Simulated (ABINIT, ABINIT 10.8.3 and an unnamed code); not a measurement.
# Do two plane-wave codes agree on CaC2 (Pnnm)?

At matched settings, how closely do two programs agree for CaC2 (Pnnm)?

Program: ABINIT 10.8.3 and the unnamed code. Level of theory: PBEsol and many-body steps on it, plane waves. Results are calculated unless marked as measured.

**1. The structure**

Symmetry: Pnnm, No. 58, orthorhombic system. The conventional cell has a = 4.407 Å, b = 5.904 Å, c = 3.897 Å, α = 90.00°, β = 90.00°, γ = 90.00°. Ca has 6 C at 2.62 Å nearest. Nearest to C lie 1 C at 1.26 Å and 3 Ca at 2.62 Å. Farther neighbours are not listed.

The cell and positions are those that the Materials Project relaxed with its own functionals (PBE, PBE+U or r2SCAN), kept fixed.

**2. Empty states on the mesh, 4×2×4 mesh, 272 bands**

This step: ABINIT 10.8.3; DFT, PBEsol, plane waves, norm-conserving pseudopotentials.

The sums over transitions need many empty states on a uniform mesh; this step solves for them.

File run.abi:

```
acell 3*1.0 Angstrom
rprim 
  4.407233000000 0.000000000000 0.000000000000
  0.000000000000 5.904349000000 0.000000000000
  0.000000000000 0.000000000000 3.897343000000
ntypat 2
znucl 20 6
natom 6
typat 1 1 2 2 2 2
xred 
  -0.000000000000 -0.000000000000 0.000000000000
  0.500000000000 0.500000000000 0.500000000000
  0.886657000000 0.564468000000 0.000000000000
  0.613343000000 0.064468000000 0.500000000000
  0.386657000000 0.935532000000 0.500000000000
  0.113343000000 0.435532000000 0.000000000000
pp_dirpath "pseudos"
pseudos "Ca.upf, C.upf"
ecut 37
ngkpt 4 2 4
nshiftk 1
shiftk 0 0 0
kptopt 1
chksymbreak 0
iscf -2
irdden 1
istwfk *1
nband 272
nbdbuf 24
tolwfr 1e-09
nstep 60
prtvol 0
indata_prefix "in"
outdata_prefix "out"
tmpdata_prefix "tmp"
```

Launch:

```sh
> OMP_NUM_THREADS=1 mpirun -n 8 abinit run.abi > log
```

Numbers of over 12 decimals in the logs are rounded to 6 here.

The log of the run:

```text
.Version 10.8.3 of ABINIT. v10.8.2 released Aug 2026.

 Symmetries : space group Pn n m (# 58); Bravais oP (primitive ortho.)
[... echo of the input left out ...]
== DATASET  1 ==================================================================
-   mpi_nproc: 8, omp_nthreads: 1 (-1 if OMP is not activated)

--- !DatasetInfo
iteration_state: {dtset: 1, }
dimensions: {natom: 6, nkpt: 18, mband: 272, nsppol: 1, nspinor: 1, nspden: 1, mpw: 7400, }
cutoff_energies: {ecut:  37.0, pawecutdg:  -1.0, }
[...]
3.58019    3.58985    3.59392    3.60912    3.60961    3.62740    3.63218    3.63567
   3.63677    3.64426    3.65466    3.66890    3.67166    3.69872    3.71318    3.73158
 prteigrs : prtvol=0 or 1, do not print more k-points.

== END DATASET(S) ==============================================================
================================================================================

 -outvars: echo values of variables after computation  --------
            nband         272
             nkpt          18
          spgroup          58
 [... the other variables as echoed above ...]

 Calculation completed.
```

Wall time 8.6 min (8 MPI ranks of Intel Xeon Platinum 8375C at 2.90GHz (Ice Lake), shared host); peak memory 1.3 GiB.

This step gave:

```
gap                                                           : 2.775 eV
k of the valence top                                          : 0.5, 0, 0
k of the conduction bottom                                    : 0, 0, 0
least direct gap                                              : 3.126 eV
k points computed                                             : 18
lowest point of the top converged band, above the valence top : 90.0678 eV
```

On this mesh the gap is 2.775 eV.

The density comes from a self-consistent run that is not shown.

**3. Screening, 4×2×4 mesh, 111 bands, screening to 141.5 eV**

The RPA dielectric matrix is built and inverted for each q.

This step: RPA screening on PBEsol, plane waves, norm-conserving pseudopotentials.

Changes to run.abi since step 2:

```diff
@@ -24,10 +24,11 @@
 chksymbreak 0
-iscf -2
-irdden 1
 istwfk *1
-nband 272
-nbdbuf 24
-tolwfr 1e-09
-nstep 60
-prtvol 0
+occopt 1
+irdwfk 1
+optdriver 3
+nband 111
+ecuteps 5.2
+inclvkb 2
+awtr 1
+symchi 1
 indata_prefix "in"
```

The log of the run:

```text
.Version 10.8.3 of ABINIT. v10.8.2 released Aug 2026.

 Symmetries : space group Pn n m (# 58); Bravais oP (primitive ortho.)
[... echo of the input left out ...]
== DATASET  1 ==================================================================
-   mpi_nproc: 8, omp_nthreads: 1 (-1 if OMP is not activated)

--- !DatasetInfo
iteration_state: {dtset: 1, }
dimensions: {natom: 6, nkpt: 18, mband: 111, nsppol: 1, nspinor: 1, nspden: 1, mpw: 7400, }
cutoff_energies: {ecut:  37.0, pawecutdg:  -1.0, }
electrons: {nelect:   3.60000000E+01, charge:   0.00000000E+00, occopt:   1.00000000E+00, tsmear:   1.00000000E-02, }

 SCREENING: Calculation of the susceptibility and dielectric matrices

 Based on a program developped by R.W. Godby, V. Olevano, G. Onida, and L. Reining.
 Incorporated in ABINIT by V. Olevano, G.-M. Rignanese, and M. Torrent.
.Using double precision arithmetic ; gwpc =  8

[... cell and pseudopotentials left out ...]
--------------------------------------------------------------------------------

 ==== K-mesh for the wavefunctions ====
 Number of points in the irreducible wedge :    18
[... list of points left out ...]
 Together with  8 symmetry operations and time-reversal symmetry
 yields    32 points in the full Brillouin Zone.

 ==== Q-mesh for the screening function ====
 Number of points in the irreducible wedge :    18
[... list of points left out ...]
 Together with  8 symmetry operations and time-reversal symmetry
 yields    32 points in the full Brillouin Zone.

 setmesh: FFT mesh size selected  =    40x   48x   32
          total number of points  =        61440

 vcoul_init : cutoff-mode = AUXILIARY_FUNCTION
 q-points for optical limit:   1
     1)      0.000010    0.000020    0.000030

- screening: taking advantage of time-reversal symmetry
- Maximum band index for partially occupied states nbvw = 18
- Remaining bands to be divided among processors   nbcw = 93
- Number of bands treated by each node ~11

 Number of electrons calculated from density =   36.0000; Expected =   36.0000
 average of density, n =  0.052602
 r_s =    1.6557
 omega_plasma =   22.1236 [eV]

 calculating chi0 at frequencies [eV] :
  1    0.000000E+00    0.000000E+00
  2    0.000000E+00    2.212357E+01

--------------------------------------------------------------------------------
  q-point number  1        q = ( 0.000000, 0.000000, 0.000000) [r.l.u.]
--------------------------------------------------------------------------------
[... chi0 elements left out ...]
 For q-point:  0.000010 0.000020 0.000030
  dielectric constant =   3.4012
  dielectric constant without local fields =   4.0079

  Average fulfillment of the sum rule on Im[epsilon] for q-point    1 :     61.44  [%]
[... wings left out ...]
  q-point number  2        q = ( 0.250000, 0.000000, 0.000000) [r.l.u.]
--------------------------------------------------------------------------------
[... chi0 elements left out ...]
  Average fulfillment of the sum rule on Im[epsilon] for q-point    2 :     72.03  [%]

 [... 16 further q-points ...]
```

Elapsed: 4.9 min, on 8 MPI ranks; peak memory 5.4 GiB; 39 min of CPU time.

This step gave:

```
ε∞ with local fields, on this mesh, along the program's q direction : 3.401
the same without local fields                                       : 4.008
plasma frequency                                                    : 22.12 eV
plane waves in the screening matrix                                 : 397
```

Local fields lower ε∞ by 15 %. On a Γ-centred mesh this coarse the value itself is usually too large, while a short band sum pulls it down.

**4. ABINIT, norm-conserving, Godby-Needs plasmon pole**

The self-energy is evaluated for the states that the input lists, and the levels follow from it, in one-shot runs by the linearised quasiparticle equation.

This step: G0W0 on PBEsol, plane waves, norm-conserving pseudopotentials.

Changes to run.abi since step 3:

```diff
@@ -27,8 +27,17 @@
 irdwfk 1
-optdriver 3
+optdriver 4
 nband 111
+gwcalctyp 0
+ecutsigx 37
+symsigma 1
+nkptgw 2
+kptgw 
+  0.5000000000 0.0000000000 0.0000000000
+  0.0000000000 0.0000000000 0.0000000000
+bdgw 
+  17 20
+  17 20
 ecuteps 5.2
-inclvkb 2
-awtr 1
-symchi 1
+irdscr 1
+ppmodel 1
 indata_prefix "in"
```

The log of the run:

```text
.Version 10.8.3 of ABINIT. v10.8.2 released Aug 2026.

 Symmetries : space group Pn n m (# 58); Bravais oP (primitive ortho.)
[... echo of the input left out ...]
== DATASET  1 ==================================================================
-   mpi_nproc: 8, omp_nthreads: 1 (-1 if OMP is not activated)

--- !DatasetInfo
iteration_state: {dtset: 1, }
dimensions: {natom: 6, nkpt: 18, mband: 111, nsppol: 1, nspinor: 1, nspden: 1, mpw: 7400, }
cutoff_energies: {ecut:  37.0, pawecutdg:  -1.0, }
electrons: {nelect:   3.60000000E+01, charge:   0.00000000E+00, occopt:   1.00000000E+00, tsmear:   1.00000000E-02, }

 SIGMA: Calculation of the GW corrections

 Based on a program developped by R.W. Godby, V. Olevano, G. Onida, and L. Reining.
 Incorporated in ABINIT by V. Olevano, G.-M. Rignanese, and M. Torrent.
.Using double precision arithmetic ; gwpc =  8

[... cell and pseudopotentials left out ...]
--------------------------------------------------------------------------------

 ==== K-mesh for the wavefunctions ====
 Number of points in the irreducible wedge :    18
[... list of points left out ...]
 Together with  8 symmetry operations and time-reversal symmetry
 yields    32 points in the full Brillouin Zone.

 ==== Q-mesh for screening function ====
 Number of points in the irreducible wedge :    18
[... list of points left out ...]
 Together with  8 symmetry operations and time-reversal symmetry
 yields    32 points in the full Brillouin Zone.

 vcoul_init : cutoff-mode = AUXILIARY_FUNCTION
 q-points for optical limit:   1
     1)      0.000010    0.000020    0.000030
 setmesh: FFT mesh size selected  =    54x   72x   48
          total number of points  =       186624

 Number of electrons calculated from density =   36.0000; Expected =   36.0000
 average of density, n =  0.052602
 r_s =    1.6557
 omega_plasma =   22.1236 [eV]

 === KS Band Gaps ===
  >>>> For spin  1
   Minimum direct gap =   3.1257 [eV], located at k-point      :   0.0000  0.0000  0.0000
   Fundamental gap    =   2.7751 [eV], Top of valence bands at :   0.5000  0.0000  0.0000
                                       Bottom of conduction at :   0.0000  0.0000  0.0000
 SIGMA fundamental parameters:
 PLASMON POLE MODEL  1
 number of plane-waves for SigmaX                 7325
 number of plane-waves for SigmaC and W            397
 number of plane-waves for wavefunctions          7325
 number of bands                                   111
 number of independent spin polarizations            1
 number of spinorial components                      1
 number of k-points in IBZ                          18
 number of q-points in IBZ                          18
 number of symmetry operations                       8
 number of k-points in BZ                           32
 number of q-points in BZ                           32
 number of frequencies for dSigma/dE                 9
 frequency step for dSigma/dE [eV]                0.25
 number of omega for Sigma on real axis              0
 max omega for Sigma on real axis  [eV]           0.00
 zcut for avoiding poles [eV]                     0.10

 EPSILON^-1 parameters (SCR file):
 dimension of the eps^-1 matrix on file            397
 dimension of the eps^-1 matrix used               397
 number of plane-waves for wavefunctions          7325
 number of bands                                   111
 number of q-points in IBZ                          18
 number of frequencies                               2
 number of real frequencies                          1
 number of imag frequencies                          1

 matrix elements of self-energy operator (all in [eV])

 Perturbative Calculation

--- !SelfEnergy_ee
iteration_state: {dtset: 1, }
kpoint     : [   0.500,    0.000,    0.000, ]
spin       : 1
KS_gap     :    5.062
QP_gap     :    7.556
Delta_QP_KS:    2.494
data: !SigmaeeData |
     Band     E0 <VxcDFT>   SigX SigC(E0)      Z dSigC/dE  Sig(E)    E-E0       E
       17   2.203 -14.421 -18.132   2.920   0.778  -0.286 -15.036  -0.614   1.588
       18   2.203 -14.421 -18.132   2.920   0.778  -0.286 -15.036  -0.614   1.588
       19   7.265 -13.407  -7.571  -3.491   0.801  -0.248 -11.527   1.880   9.144
       20   7.265 -13.407  -7.571  -3.491   0.801  -0.248 -11.527   1.880   9.144

--- !SelfEnergy_ee
iteration_state: {dtset: 1, }
kpoint     : [   0.000,    0.000,    0.000, ]
spin       : 1
KS_gap     :    3.126
QP_gap     :    5.275
Delta_QP_KS:    2.149
data: !SigmaeeData |
     Band     E0 <VxcDFT>   SigX SigC(E0)      Z dSigC/dE  Sig(E)    E-E0       E
       17   1.602 -13.724 -16.646   1.986   0.785  -0.275 -14.458  -0.734   0.869
       18   1.852 -13.866 -16.668   1.906   0.784  -0.275 -14.569  -0.703   1.149
       19   4.978 -11.209  -6.434  -3.008   0.818  -0.222  -9.763   1.446   6.424
       20   5.606 -12.814  -7.405  -3.122   0.812  -0.231 -10.956   1.857   7.463

== END DATASET(S) ==============================================================
================================================================================

 -outvars: echo values of variables after computation  --------
           etotal      0.0000000000E+00
            nband         111
             nkpt          18
          spgroup          58
 [... the other variables as echoed above ...]

 Calculation completed.
```

Run time: 33 s. Hardware: 8 MPI ranks; peak memory 4.3 GiB.

This step gave:

* G0W0 gap on the points computed: 4.836 eV
* starting gap on the mesh: 2.775 eV
* k of the valence top: 0.5, 0, 0
* k of the conduction bottom: 0, 0, 0
* Z at the valence top: 0.778
* Z at the conduction bottom: 0.818
* least direct G0W0 gap on the computed points: 5.275 eV

The gap on the mesh goes from 2.78 eV to 4.84 eV, a correction of +2.06 eV.

**5. Screening, 4×2×4 mesh, 111 bands, screening to 141.5 eV**

This step: RPA screening on PBEsol, plane waves, norm-conserving pseudopotentials.

Changes to run.abi since step 4:

```diff
@@ -27,17 +27,14 @@
 irdwfk 1
-optdriver 4
+optdriver 3
 nband 111
-gwcalctyp 0
-ecutsigx 37
-symsigma 1
-nkptgw 2
-kptgw 
-  0.5000000000 0.0000000000 0.0000000000
-  0.0000000000 0.0000000000 0.0000000000
-bdgw 
-  17 20
-  17 20
 ecuteps 5.2
-irdscr 1
-ppmodel 1
+inclvkb 2
+awtr 1
+symchi 1
+gwcalctyp 2
+nfreqre 16
+freqremax 40 eV
+nfreqim 8
+spmeth 1
+nomegasf 120
 indata_prefix "in"
```

The log of the run:

```text
.Version 10.8.3 of ABINIT. v10.8.2 released Aug 2026.

 Symmetries : space group Pn n m (# 58); Bravais oP (primitive ortho.)
[... echo of the input left out ...]
== DATASET  1 ==================================================================
-   mpi_nproc: 8, omp_nthreads: 1 (-1 if OMP is not activated)

--- !DatasetInfo
iteration_state: {dtset: 1, }
dimensions: {natom: 6, nkpt: 18, mband: 111, nsppol: 1, nspinor: 1, nspden: 1, mpw: 7400, }
cutoff_energies: {ecut:  37.0, pawecutdg:  -1.0, }
electrons: {nelect:   3.60000000E+01, charge:   0.00000000E+00, occopt:   1.00000000E+00, tsmear:   1.00000000E-02, }

 SCREENING: Calculation of the susceptibility and dielectric matrices

 Based on a program developped by R.W. Godby, V. Olevano, G. Onida, and L. Reining.
 Incorporated in ABINIT by V. Olevano, G.-M. Rignanese, and M. Torrent.
.Using double precision arithmetic ; gwpc =  8

[... cell and pseudopotentials left out ...]
--------------------------------------------------------------------------------

 ==== K-mesh for the wavefunctions ====
 Number of points in the irreducible wedge :    18
[... list of points left out ...]
 Together with  8 symmetry operations and time-reversal symmetry
 yields    32 points in the full Brillouin Zone.

 ==== Q-mesh for the screening function ====
 Number of points in the irreducible wedge :    18
[... list of points left out ...]
 Together with  8 symmetry operations and time-reversal symmetry
 yields    32 points in the full Brillouin Zone.

 setmesh: FFT mesh size selected  =    40x   48x   32
          total number of points  =        61440

 vcoul_init : cutoff-mode = AUXILIARY_FUNCTION
 q-points for optical limit:   1
     1)      0.000010    0.000020    0.000030

- screening: taking advantage of time-reversal symmetry
- Maximum band index for partially occupied states nbvw = 18
- Remaining bands to be divided among processors   nbcw = 93
- Number of bands treated by each node ~11

 Number of electrons calculated from density =   36.0000; Expected =   36.0000
 average of density, n =  0.052602
 r_s =    1.6557
 omega_plasma =   22.1236 [eV]

 calculating chi0 at frequencies [eV] :
  1    0.000000E+00    0.000000E+00
  2    2.666667E+00    0.000000E+00
  3    5.333333E+00    0.000000E+00
[...]
23    0.000000E+00    5.634488E+01
 24    0.000000E+00    7.933421E+01

--------------------------------------------------------------------------------
  q-point number  1        q = ( 0.000000, 0.000000, 0.000000) [r.l.u.]
--------------------------------------------------------------------------------
[... chi0 elements left out ...]
  [... further frequencies ...]

 No. of calculated frequencies >  15, stop printing
 For q-point:  0.000010 0.000020 0.000030
  dielectric constant =   3.4098
  dielectric constant without local fields =   4.0199

  Average fulfillment of the sum rule on Im[epsilon] for q-point    1 :     61.45  [%]
[... wings left out ...]
  q-point number  2        q = ( 0.250000, 0.000000, 0.000000) [r.l.u.]
--------------------------------------------------------------------------------
[... chi0 elements left out ...]
  [... further frequencies ...]

 No. of calculated frequencies >  15, stop printing
  Average fulfillment of the sum rule on Im[epsilon] for q-point    2 :     72.03  [%]

 [... 16 further q-points ...]
```

Wall time 7.3 min (8 MPI ranks); peak memory 6.7 GiB; 58 min of CPU time.

Numbers from this step:

```
ε∞ with local fields, on this mesh, along the program's q direction : 3.410
the same without local fields                                       : 4.020
plasma frequency                                                    : 22.12 eV
plane waves in the screening matrix                                 : 397
```

(Part 1 of 2 ends here.)

[Paths, hosts, dates, memory and timing lines, banners, echoed tables and standing remarks are left out of the program output.]

[Logs are printed without paths, hosts, clocks, repeated set-up lines and the standing remarks that a program may print on its own settings, such as how far it seeks lower states.]

[Runs of the session that timed out or met a known fault of the program may be left out.]

[Hosts, paths, dates, database ids (printed as entryN), source tags and the programs' standing remarks are cut or masked in the printed files.]

[G0W0 gaps are taken among the corrected bands and points alone; a level outside them can change the order at an edge.]

[Where the unnamed code stands beside ABINIT at settings called matched, ABINIT's density can come from a denser mesh and the files from another edition; pairs whose starting gaps differed by over 0.03 eV were left out, so agreement reads better than it is.]
